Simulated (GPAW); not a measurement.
**WC (Qusongite): plasmons and their dispersion**

Aim: the loss function of WC (Qusongite) against energy and momentum transfer, as electron energy-loss or inelastic X-ray scattering sees it.

Method: DFT, LDA, plane-wave PAW (GPAW data sets), scalar-relativistic, RPA, finite momentum transfer, in GPAW 26.7.0.

Report form: the programs' logs are mostly left out.

### 1. The structure

Symmetry: P-6m2, No. 187, hexagonal system. The conventional cell has a = 2.907 Å, b = 2.907 Å, c = 2.837 Å, α = 90.00°, β = 90.00°, γ = 120.00°. Nearest to W lie 6 C at 2.20 Å. Nearest to C lie 6 W at 2.20 Å. Farther neighbours are not listed.

### 2. Ground state

The self-consistent density comes first; it also tells whether there is a gap, which decides the occupations and the need for a Drude term.

This step: DFT, LDA, plane-wave PAW (GPAW data sets), scalar-relativistic, ground state (GPAW 26.7.0).

The input, gs.py:

```python
from ase import Atoms
from ase.dft.bandgap import bandgap
from gpaw import GPAW, PW, FermiDirac

atoms = Atoms(['W', 'C'],
              cell=[[2.906500000000, 0.000000000000, 0.000000000000],
                    [-1.453250000000, 2.517102836100, 0.000000000000],
                    [0.000000000000, 0.000000000000, 2.836600000000]],
              scaled_positions=[[0.000000000000, 0.000000000000, 0.000000000000],
                                [0.666666666700, 0.333333333300, 0.500000000000]],
              pbc=[True, True, True])
atoms.calc = GPAW(mode=PW(500), xc='LDA', kpts={'size': (9, 9, 8), 'gamma': True},
                  occupations=FermiDirac(0.05), maxiter=150, txt='gs.txt')
print('energy (eV)', atoms.get_potential_energy())
print('Fermi level (eV)', atoms.calc.get_fermi_level())
print('valence electrons', atoms.calc.get_number_of_electrons())
print('gap (eV)', bandgap(atoms.calc, output=None)[0])
print('direct gap (eV)', bandgap(atoms.calc, direct=True, output=None)[0])
atoms.calc.write('gs.gpw')
```

The run is started by

```sh
$ OMP_NUM_THREADS=1 python gs.py
```

Run time: 6.9 s. Hardware: 1 thread of Arm Neoverse V2, shared host; peak memory 0.13 GiB.

This step gave:

- energy: -23.46 eV
- Fermi energy: 13.80 eV
- electrons: 18

There are states at the Fermi level within the smearing, so the occupations stay smeared.

### 3. Bands for the response

At the fixed density, many empty bands are solved on the mesh of the response, since the spectrum sums over them.

This step: DFT, LDA, plane-wave PAW (GPAW data sets), scalar-relativistic, bands at fixed density (GPAW 26.7.0).

The input, nscf.py:

```python
from ase.dft.bandgap import bandgap
from gpaw import GPAW, FermiDirac

calc = GPAW('gs.gpw').fixed_density(kpts={'size': (15, 15, 12), 'gamma': True}, nbands=33, convergence={'bands': 27},
                                    occupations=FermiDirac(0.05), txt='nscf.txt')
print('gap (eV)', bandgap(calc, output=None)[0])
print('direct gap (eV)', bandgap(calc, direct=True, output=None)[0])
print('top band over the Fermi level (eV)', min(calc.get_eigenvalues(kpt=k)[26] for k in range(len(calc.get_ibz_k_points()))) - calc.get_fermi_level())
calc.write('full.gpw', mode='all')
```

The run is started by

```sh
$ OMP_NUM_THREADS=1 python nscf.py
```

It took 39 s on 1 thread; peak memory 0.21 GiB.

### 4. Loss at finite momentum

At finite momentum transfer the loss function −Im 1/ε shows plasmons and single-particle transitions.

This step: DFT, LDA, plane-wave PAW (GPAW data sets), scalar-relativistic, RPA, finite momentum transfer (GPAW 26.7.0).

The input, eels.py:

```python
import numpy as np
from gpaw.response.df import DielectricFunction

df = DielectricFunction('full.gpw', frequencies={'type': 'nonlinear', 'domega0': 0.03, 'omega2': 8},
                        ecut=50,
                        eta=0.15,
                        nbands=27,
                        txt='df.txt')
for i, q_c in enumerate([[0.0666666667, 0.0000000000, 0.0000000000], [0.1333333333, 0.0000000000, 0.0000000000], [0.2000000000, 0.0000000000, 0.0000000000], [0.2666666667, 0.0000000000, 0.0000000000], [0.3333333333, 0.0000000000, 0.0000000000], [0.4000000000, 0.0000000000, 0.0000000000]]):
    df.get_eels_spectrum(xc='RPA', q_c=np.array(q_c), filename=f'eels_{i}.csv')
```

The run is started by

```sh
$ OMP_NUM_THREADS=1 python eels.py
```

It took 59 s on 1 thread; peak memory 0.23 GiB.

This step gave:

```
centre of weight of the strongest loss peak in the window : 28.83 eV
```

The loss function −Im 1/ε(q,E) has structure finer than the step of the table below, so its rows give means over 2 eV, whole bins alone (the curve runs from 0 to 36 eV). Peaks (eV: height): q = 0.17 Å⁻¹ 29.5: 3.15; q = 0.33 Å⁻¹ 29.9: 2.81; q = 0.50 Å⁻¹ 30.1: 2.53; q = 0.67 Å⁻¹ 26.1: 1.74, 30.3: 2.30; q = 0.83 Å⁻¹ 26.3: 1.54, 31.3: 2.13.

The momentum lies along (0.87, 0.50, 0.00); sum at mesh points, not converged in k. Loss function −Im 1/ε(q,E) against energy loss; means over each step:

```tsv
energy loss (eV)	q = 0.17 Å⁻¹	q = 0.33 Å⁻¹	q = 0.50 Å⁻¹	q = 0.67 Å⁻¹	q = 0.83 Å⁻¹	q = 1.00 Å⁻¹
2	0.0273	0.0258	0.0215	0.0176	0.0147	0.0123
4	0.0472	0.0474	0.0462	0.0439	0.0410	0.0382
6	0.0813	0.0797	0.0792	0.0773	0.0741	0.0713
8	0.0820	0.0880	0.0952	0.102	0.107	0.108
10	0.126	0.131	0.138	0.145	0.156	0.169
12	0.151	0.164	0.185	0.213	0.234	0.239
14	0.331	0.339	0.347	0.344	0.338	0.332
16	0.349	0.354	0.365	0.378	0.390	0.383
18	0.378	0.404	0.423	0.416	0.402	0.379
20	0.619	0.591	0.547	0.489	0.441	0.410
22	0.891	0.809	0.722	0.657	0.610	0.563
24	1.38	1.30	1.19	1.10	0.998	0.901
26	1.89	1.83	1.71	1.58	1.41	1.21
28	2.22	2.09	1.83	1.52	1.24	1.03
30	2.67	2.59	2.40	2.13	1.79	1.49
32	1.37	1.48	1.62	1.74	1.76	1.63
34	0.613	0.652	0.724	0.835	0.970	1.08
```

### 5. Outcome

| Quantity | Value |
| --- | --- |
| centre of weight of the strongest loss peak in the window (loss at finite momentum, q = 0.17 per Å) | 28.8 eV |

What this shows: At q = 0.17 Å⁻¹ the loss function has distinct maxima near 26.3 eV and 29.5 eV. Loss at finite momentum: the centre of weight of the main loss peak, taken over the points above half height, moves from 28.8 eV at q = 0.17 Å⁻¹ to 30.3 eV at 1.00 Å⁻¹. Heights and fine structure depend on the k-mesh and the broadening typed. Spin-orbit coupling is left out although heavy atoms are present. The window ends at 36 eV, and stronger loss can lie above it. 

[Machine, clock and banner lines and Python warnings are left out of the logs.]

[Logs are printed without paths, hosts, clocks, repeated set-up lines and the standing remarks that a program may print on its own settings, such as how far it seeks lower states.]

[Hosts, paths, dates, database ids (printed as entryN), source tags and the programs' standing remarks are cut or masked in the printed files.]
